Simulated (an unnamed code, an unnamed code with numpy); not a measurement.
# Carriers in TiO2, part 2 of 3

Aim: where do the bands of TiO2 have their extrema, how heavy are electrons and holes, and what Seebeck coefficient follows?

unnamed code; DFT PBEsol, scalar-relativistic, plane waves, PAW; PAW set soft_1.

So far, gap on the ground-state mesh (eV): step 2 (a first look on a coarse mesh) 1.76; step 3 (relaxing cell and atoms, k-mesh 6×6×6, smearing width 0.02 eV) 1.79. The relaxed cell has a = 8.327 Å (conventional setting).

## (5) Bands over the whole zone

A mesh of 10×10×10 points at fixed density shows where the extrema lie and feeds the interpolation.

Input file input.yaml:

```yaml
crystal:
  lattice:
    - [0.0, 4.1636054903, 4.1636054903]
    - [4.1636054903, 0.0, 4.1636054903]
    - [4.1636054903, 4.1636054903, 0.0]
  atoms:
    - { symbol: Ti, position: [0.625, 0.625, 0.125] }
    - { symbol: Ti, position: [0.125, 0.625, 0.625] }
    - { symbol: Ti, position: [0.625, 0.125, 0.625] }
    - { symbol: Ti, position: [0.625, 0.625, 0.625] }
    - { symbol: O, position: [0.3904128631, 0.3904128631, 0.3904128631] }
    - { symbol: O, position: [0.3904128631, 0.8287614108, 0.3904128631] }
    - { symbol: O, position: [0.3904128631, 0.3904128631, 0.8287614108] }
    - { symbol: O, position: [0.8287614108, 0.3904128631, 0.3904128631] }
    - { symbol: O, position: [0.8595871369, 0.8595871369, 0.4212385892] }
    - { symbol: O, position: [0.4212385892, 0.8595871369, 0.8595871369] }
    - { symbol: O, position: [0.8595871369, 0.4212385892, 0.8595871369] }
    - { symbol: O, position: [0.8595871369, 0.8595871369, 0.8595871369] }
kpoints:
  mp_grid: { grid: [6, 6, 6] }
  band_path:
    path:
      - [[0.0, 0.0, 0.0], [0.5, 0.0, 0.5], [0.625, 0.25, 0.625]]
      - [[0.375, 0.375, 0.75], [0.0, 0.0, 0.0], [0.5, 0.5, 0.5], [0.5, 0.25, 0.75], [0.5, 0.0, 0.5]]
    npoints: 8
hamiltonian:
  xc: pbesol
  pseudopotentials: { kind: paw, paw: { folder: soft_1 }, xc_functional: pbe }
scf:
  occupations: { method: gaussian, width: 0.01 }
  n_extra_bands: 18
output:
  eigenvalues: true
  boltztrap: { nscf_kmesh: [10, 10, 10] }
basis:
  ecutwfc: 600.0
checkpoint:
  read: start.run
  write: ck
  compress: false
  write_wavefunctions: false
  write_every: 100000
```

Started as:

```sh
$ dft run input.yaml --threads 4 --pin off --max-ram 16384MiB --backend cpu --events-out ev --progress --plain --runs-dir out
```

Numbers of over 12 decimals in the logs are rounded to 6 here.

Log:

```text
Warning: checkpoint.read: basis.xc_grid differs: saved 2, current 1 (points along each axis for each point of the dense box; where the key is left out runs that use forces, runs that use the stress, dielectric runs by a finite field, finite-displacement phonons, runs of phonons.displacement_patterns under a GGA or a meta-GGA, phonons by method: dfpt, dielectric runs by the response, runs on support functions, runs on [...]
[...]
Crystal: 12 atoms, lattice volume = 144.357 Å³
Basis set: ecut = 600 eV, 4909 PW (Γ)
Bands: 66, of which v1, the nominal top of the filled ones, is band 48 counted from 1 (47 counted from 0)
Symmetry: 48 space group operations
[...]
k-points: 16 of 216
[...]
SCF iter   2: F=-14397.453503 eV  HF=-14397.453503 eV  |F-HF|=1.38e-10  |Δ(HF+E_count)|=   2.15e-7  Δρ=6.06e-7  dr2=4.24e-10  ethr=1.00e-12  ⟨swp⟩=6.3  Hψ=3407  notcnv=0
SCF 1 converged in 2 iterations: F = -14397.453503 eV  dr2 = 4.24e-10
[...]
NSCF: frozen V_eff on 50 k-points
[...]
SCF converged after 2 iterations
Free energy (F): -14397.453503 eV
[...]
Internal energy: -14397.453503 eV  (E = F + TS)
E sigma→0 (E₀):  -14397.453503 eV
Fermi energy:    6.845596 eV
[...]
--- Band table (eV; the first three rows and the last of 16) ---
  k-point 0: bands = [... 44 lower, 5.0579, 5.9159, 5.9159, 5.9159, 7.7406, 7.7406, 9.3504, 9.3504, ... 14 higher]
  k-point 1: bands = [... 44 lower, 5.1251, 5.6464, 5.9171, 5.9171, 7.9513, 7.9513, 9.3918, 9.3918, ... 14 higher]
  k-point 2: bands = [... 44 lower, 5.1634, 5.2537, 5.9261, 5.9261, 8.3401, 8.3401, 9.4882, 9.4882, ... 14 higher]
  k-point 15: bands = [... 44 lower, 5.3596, 5.3596, 5.5648, 5.5648, 9.0719, 9.0719, 9.2408, 9.2408, ... 14 higher]
```

The job ended after 15 s (4 threads of Arm Neoverse V1, shared host; peak memory 0.81 GiB; 60 s of CPU time).

The electronic bands at the labelled points (eV, zero at the Fermi level of the run; v1 is the highest filled band, c1 the lowest empty one):

| point | v4 | v3 | v2 | v1 | c1 | c2 | c3 | c4 |
| --- | --- | --- | --- | --- | --- | --- | --- | --- |
| Γ | -1.79 | -0.93 | -0.93 | -0.93 | 0.90 | 0.90 | 2.50 | 2.50 |
| halfway | -1.67 | -1.28 | -1.06 | -1.06 | 1.38 | 1.52 | 2.54 | 2.69 |
| X | -1.66 | -1.66 | -1.13 | -1.13 | 2.12 | 2.12 | 2.44 | 2.44 |
| halfway | -1.62 | -1.56 | -1.24 | -1.12 | 2.11 | 2.21 | 2.40 | 2.46 |
| U | -1.56 | -1.52 | -1.43 | -1.09 | 2.04 | 2.26 | 2.40 | 2.51 |
| jump to K | -1.56 | -1.52 | -1.43 | -1.09 | 2.04 | 2.26 | 2.40 | 2.51 |
| halfway | -1.55 | -1.44 | -1.12 | -0.90 | 1.46 | 1.48 | 2.58 | 2.68 |
| Γ | -1.79 | -0.93 | -0.93 | -0.93 | 0.90 | 0.90 | 2.50 | 2.50 |
| halfway | -1.66 | -1.45 | -0.92 | -0.92 | 1.30 | 1.30 | 2.59 | 2.59 |
| L | -1.62 | -1.53 | -0.92 | -0.92 | 1.69 | 1.69 | 2.73 | 2.73 |
| halfway | -1.53 | -1.53 | -1.16 | -1.04 | 1.88 | 1.95 | 2.63 | 2.65 |
| W | -1.43 | -1.43 | -1.37 | -1.37 | 2.28 | 2.28 | 2.36 | 2.36 |
| halfway | -1.53 | -1.53 | -1.22 | -1.22 | 2.19 | 2.19 | 2.42 | 2.42 |
| X | -1.66 | -1.66 | -1.13 | -1.13 | 2.12 | 2.12 | 2.44 | 2.44 |

The path shows an indirect gap of 1.79 eV (valence top between K and Γ, conduction bottom at Γ). The least direct gap is 1.83 eV.

## (6) Locating the extrema

An extremum need not lie on a mesh point. Small steps around each candidate give slope and curvature, and a Newton step moves towards the true extremum.

input.yaml, the sections that differ from step 5:

```yaml
kpoints:
  mp_grid: { grid: [6, 6, 6] }
output:
  eigenvalues: true
  eigenstates:
    kpoints:
      - [0.0, 0.1, -0.2]
      - [0.0, 0.14330127, -0.15669873]
      - [0.04330127, 0.1, -0.15669873]
      - [0.04330127, 0.14330127, -0.2]
      - [0.030618622, 0.130618622, -0.138762756]
      - [-0.030618622, 0.130618622, -0.2]
      - [0.030618622, 0.161237244, -0.169381378]
      - [-0.030618622, 0.1, -0.169381378]
      - [0.061237244, 0.130618622, -0.169381378]
      - [0.0, 0.069381378, -0.169381378]
      - [0.0, 0.05669873, -0.24330127]
      - [-0.04330127, 0.1, -0.24330127]
      - [-0.04330127, 0.05669873, -0.2]
      - [-0.030618622, 0.069381378, -0.261237244]
      - [0.030618622, 0.069381378, -0.2]
      - [-0.030618622, 0.038762756, -0.230618622]
      - [0.030618622, 0.1, -0.230618622]
      - [-0.061237244, 0.069381378, -0.230618622]
      - [0.0, 0.130618622, -0.230618622]
# crystal, hamiltonian, scf, basis, checkpoint: as in step 5
```

Log:

```text
[...]
Crystal: 12 atoms, lattice volume = 144.357 Å³
Basis set: ecut = 600 eV, 4909 PW (Γ)
Bands: 66, of which v1, the nominal top of the filled ones, is band 48 counted from 1 (47 counted from 0)
Symmetry: 48 space group operations
[...]
k-points: 16 of 216
[...]
SCF iter   2: F=-14397.453503 eV  HF=-14397.453503 eV  |F-HF|=1.38e-10  |Δ(HF+E_count)|=   2.15e-7  Δρ=6.06e-7  dr2=4.24e-10  ethr=1.00e-12  ⟨swp⟩=6.3  Hψ=3407  notcnv=0
SCF 1 converged in 2 iterations: F = -14397.453503 eV  dr2 = 4.24e-10
[...]
SCF converged after 2 iterations
Free energy (F): -14397.453503 eV
[...]
Internal energy: -14397.453503 eV  (E = F + TS)
E sigma→0 (E₀):  -14397.453503 eV
Fermi energy:    6.845596 eV
[...]
--- Band table (eV; the first three rows and the last of 16) ---
  k-point 0: bands = [... 44 lower, 5.0579, 5.9159, 5.9159, 5.9159, 7.7406, 7.7406, 9.3504, 9.3504, ... 14 higher]
  k-point 1: bands = [... 44 lower, 5.1251, 5.6464, 5.9171, 5.9171, 7.9513, 7.9513, 9.3918, 9.3918, ... 14 higher]
  k-point 2: bands = [... 44 lower, 5.1634, 5.2537, 5.9261, 5.9261, 8.3401, 8.3401, 9.4882, 9.4882, ... 14 higher]
  k-point 15: bands = [... 44 lower, 5.3596, 5.3596, 5.5648, 5.5648, 9.0719, 9.0719, 9.2408, 9.2408, ... 14 higher]
```

It took 6.5 s on 4 threads; peak memory 0.73 GiB.

## (7) Locating the extrema

input.yaml, the sections that differ from step 6:

```yaml
output:
  eigenvalues: true
  eigenstates:
    kpoints:
      - [0.0, 0.146251855, -0.159864333]
      - [0.0, 0.160685612, -0.145430576]
      - [0.014433757, 0.146251855, -0.145430576]
      - [0.014433757, 0.160685612, -0.159864333]
      - [0.010206207, 0.156458062, -0.139451918]
      - [-0.010206207, 0.156458062, -0.159864333]
      - [0.010206207, 0.166664269, -0.149658126]
      - [-0.010206207, 0.146251855, -0.149658126]
      - [0.020412415, 0.156458062, -0.149658126]
      - [0.0, 0.136045648, -0.149658126]
      - [0.0, 0.131818098, -0.174298089]
      - [-0.014433757, 0.146251855, -0.174298089]
      - [-0.014433757, 0.131818098, -0.159864333]
      - [-0.010206207, 0.136045648, -0.180276747]
      - [0.010206207, 0.136045648, -0.159864333]
      - [-0.010206207, 0.12583944, -0.17007054]
      - [0.010206207, 0.146251855, -0.17007054]
      - [-0.020412415, 0.136045648, -0.17007054]
      - [0.0, 0.156458062, -0.17007054]
# crystal, kpoints, hamiltonian, scf, basis, checkpoint: as in step 6
```

Log:

```text
[...]
Crystal: 12 atoms, lattice volume = 144.357 Å³
Basis set: ecut = 600 eV, 4909 PW (Γ)
Bands: 66, of which v1, the nominal top of the filled ones, is band 48 counted from 1 (47 counted from 0)
Symmetry: 48 space group operations
[...]
k-points: 16 of 216
[...]
--- Band table (eV; the first three rows and the last of 16) ---
  k-point 0: bands = [... 44 lower, 5.0579, 5.9159, 5.9159, 5.9159, 7.7406, 7.7406, 9.3504, 9.3504, ... 14 higher]
  k-point 1: bands = [... 44 lower, 5.1251, 5.6464, 5.9171, 5.9171, 7.9513, 7.9513, 9.3918, 9.3918, ... 14 higher]
  k-point 2: bands = [... 44 lower, 5.1634, 5.2537, 5.9261, 5.9261, 8.3401, 8.3401, 9.4882, 9.4882, ... 14 higher]
  k-point 15: bands = [... 44 lower, 5.3596, 5.3596, 5.5648, 5.5648, 9.0719, 9.0719, 9.2408, 9.2408, ... 14 higher]
[key lines of the parts left out:]
SCF converged after 2 iterations
Free energy (F): -14397.453503 eV
Fermi energy:    6.845596 eV
```

Run time: 6.5 s. Hardware: 4 threads; peak memory 0.73 GiB; 25 s of CPU time.

## (8) Effective masses

The curvature is taken from levels at small steps around each extremum, in 13 directions and at two step lengths.

input.yaml, the sections that differ from step 7:

```yaml
output:
  eigenvalues: true
  eigenstates:
    kpoints:
      - [0.0, 0.0, 0.0]
      - [0.0, 0.005301267, 0.005301267]
      - [0.005301267, 0.0, 0.005301267]
      - [0.005301267, 0.005301267, 0.0]
      - [0.003748562, 0.003748562, 0.007497124]
      - [-0.003748562, 0.003748562, 0.0]
      - [0.003748562, 0.007497124, 0.003748562]
      - [-0.003748562, 0.0, 0.003748562]
      [... 98 more points cut here ...]
# crystal, kpoints, hamiltonian, scf, basis, checkpoint: as in step 7
```

Log:

```text
[...]
Crystal: 12 atoms, lattice volume = 144.357 Å³
Basis set: ecut = 600 eV, 4909 PW (Γ)
Bands: 66, of which v1, the nominal top of the filled ones, is band 48 counted from 1 (47 counted from 0)
Symmetry: 48 space group operations
[...]
k-points: 16 of 216
[...]
SCF iter   2: F=-14397.453503 eV  HF=-14397.453503 eV  |F-HF|=1.38e-10  |Δ(HF+E_count)|=   2.15e-7  Δρ=6.06e-7  dr2=4.24e-10  ethr=1.00e-12  ⟨swp⟩=6.3  Hψ=3407  notcnv=0
SCF 1 converged in 2 iterations: F = -14397.453503 eV  dr2 = 4.24e-10
[...]
SCF converged after 2 iterations
Free energy (F): -14397.453503 eV
[...]
Internal energy: -14397.453503 eV  (E = F + TS)
E sigma→0 (E₀):  -14397.453503 eV
Fermi energy:    6.845596 eV
[...]
--- Band table (eV; the first three rows and the last of 16) ---
  k-point 0: bands = [... 44 lower, 5.0579, 5.9159, 5.9159, 5.9159, 7.7406, 7.7406, 9.3504, 9.3504, ... 14 higher]
  k-point 1: bands = [... 44 lower, 5.1251, 5.6464, 5.9171, 5.9171, 7.9513, 7.9513, 9.3918, 9.3918, ... 14 higher]
  k-point 2: bands = [... 44 lower, 5.1634, 5.2537, 5.9261, 5.9261, 8.3401, 8.3401, 9.4882, 9.4882, ... 14 higher]
  k-point 15: bands = [... 44 lower, 5.3596, 5.3596, 5.5648, 5.5648, 9.0719, 9.0719, 9.2408, 9.2408, ... 14 higher]
```

It took 20 s on 4 threads; peak memory 1.1 GiB.

This step gave:

| Property | Result |
| --- | --- |
| gap | 1.790 eV |
| least direct gap at the extrema | 1.825 eV |

Principal masses from central differences at 0.008 and 0.03 1/Å; none where several bands meet, where no mass tensor could be fitted or where the gap at the point is too small for a parabola. Band extrema:

| band | point | k1 | k2 | k3 | valleys in the zone | degeneracy | E - E_VBM (eV) | direct gap there (eV) | m1 (m_e) | m2 (m_e) | m3 (m_e) | DOS mass of one valley (m_e) | conductivity mass (m_e) | non-parabolicity (1/eV) |
| --- | --- | --- | --- | --- | --- | --- | --- | --- | --- | --- | --- | --- | --- | --- |
| conduction | Γ | 0 | 0 | 0 | 1 | 2 | 1.79 | 1.825 | - | - | - | - | - | - |
| valence | Γ-K 0.42 | 0 | 0.1557 | -0.1567 | 12 | 1 | 0 | 2.225 | 0.873 | 3.43 | 9.97 | 3.1 | 1.95 | - |

Cartesian directions of the cell. Directional masses, by row:

| band | point | branch from the edge | offset from the edge (eV) | m along 100 (m_e) | m along 010 (m_e) | m along 001 (m_e) | m along 110 (m_e) | m along 101 (m_e) | m along 011 (m_e) | m along 111 (m_e) |
| --- | --- | --- | --- | --- | --- | --- | --- | --- | --- | --- |
| conduction | Γ | 1 | 0 | 0.843 | 0.843 | 0.843 | 0.792 | 0.792 | 0.792 | 0.747 |
| conduction | Γ | 2 | 0 | 0.67 | 0.67 | 0.67 | 0.707 | 0.707 | 0.707 | 0.747 |
| valence | Γ-K 0.42 | 1 | 0 | 10 | 1.39 | 1.39 | 2.44 | 2.44 | 0.874 | 1.25 |

The band alignment (eV, zero at the valence-band maximum):

|  | energy (eV) |
| --- | --- |
| conduction Γ | 1.79 |
| conduction Γ | 1.79 |
| valence Γ-K 0.42 | 0.00 |

The refined gap is 1.790 eV, within a few meV of the value on the ground-state mesh.

## (9) Transport from the interpolated bands

Boltzmann transport with one relaxation time: doping only moves the chemical potential, and τ drops out of the Seebeck and Hall coefficients.

This step: DFT PBEsol, scalar-relativistic, plane waves, PAW; PAW set soft_1 (unnamed code with numpy post-processing).

This step gave:

* hole density-of-states mass at 300 K: 15.9 m_e, all valleys
* electron density-of-states mass at 300 K: 1.24 m_e, all valleys; rough where light
* gap used: 1.790 eV

[end of part 2 of 3]

[Launcher and loader lines and one remark on files are left out of these logs.]

[Logs are printed without paths, hosts, clocks, repeated set-up lines and the standing remarks that a program may print on its own settings, such as how far it seeks lower states.]

[Hosts, paths, dates, database ids (printed as entryN), source tags and the programs' standing remarks are cut or masked in the printed files.]
